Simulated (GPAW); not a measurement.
Planning a run of GPAW 26.7.0 on CdBr2. The input:

```python
import json
import numpy as np
from gpaw.mpi import world
from gpaw.response.g0w0 import G0W0

gw = G0W0('full.gpw',
    filename='gw',
    kpts=[0],
    bands=(11, 15),
    ecut=24,
    nbands=51,
    truncation='2D',
    integrate_gamma='sphere',
    q0_correction=True,
    frequencies={'type': 'nonlinear', 'domega0': 0.15, 'omega2': 15.0},
    eta=0.1,
    nblocksmax=True)
gw.calculate()
res = {mode: {k: v for k, v in r.items() if k != 'sigma_eskwn'}
       for mode, r in gw.all_results.items()}

if world.rank == 0:
    with open('result.json', 'w') as f:
        json.dump(res, f, default=lambda x: x.tolist())
```

The database entry behind the starting cell has ideal inner coordinates that were not refined, so it need not match the best structure at ambient conditions.

```sh
mpirun -n 4 gpaw python run.py
```

The stored states that it reads are on a 12×12×1 mesh. The cell holds 3 atoms: 1 Cd and 2 Br. Cell: a = 3.985 Å, b = 3.985 Å, c = 14.100 Å, α = 90.0°, β = 90.0°, γ = 120.0°. It derives from CdBr2. Vacuum lies along c.

**Question.** How long will it take on 4 MPI ranks of Arm Neoverse V1, shared host, and how much memory?

It took 2.2 min; on shared hardware allow 65 s to 4.3 min. Peak host memory was 2.4 GiB.

The screening grows as filled bands × empty bands × pairs of k points, times the square of the screening basis for the matrix.

[Paths, hosts, dates, memory and timing lines, banners, echoed tables and standing remarks are left out of the program output.]

[Logs are printed without paths, hosts, clocks, repeated set-up lines and the standing remarks that a program may print on its own settings, such as how far it seeks lower states.]

[Runs of the session that timed out or met a known fault of the program may be left out.]

[Hosts, paths, dates, database ids (printed as entryN), source tags and the programs' standing remarks are cut or masked in the printed files.]
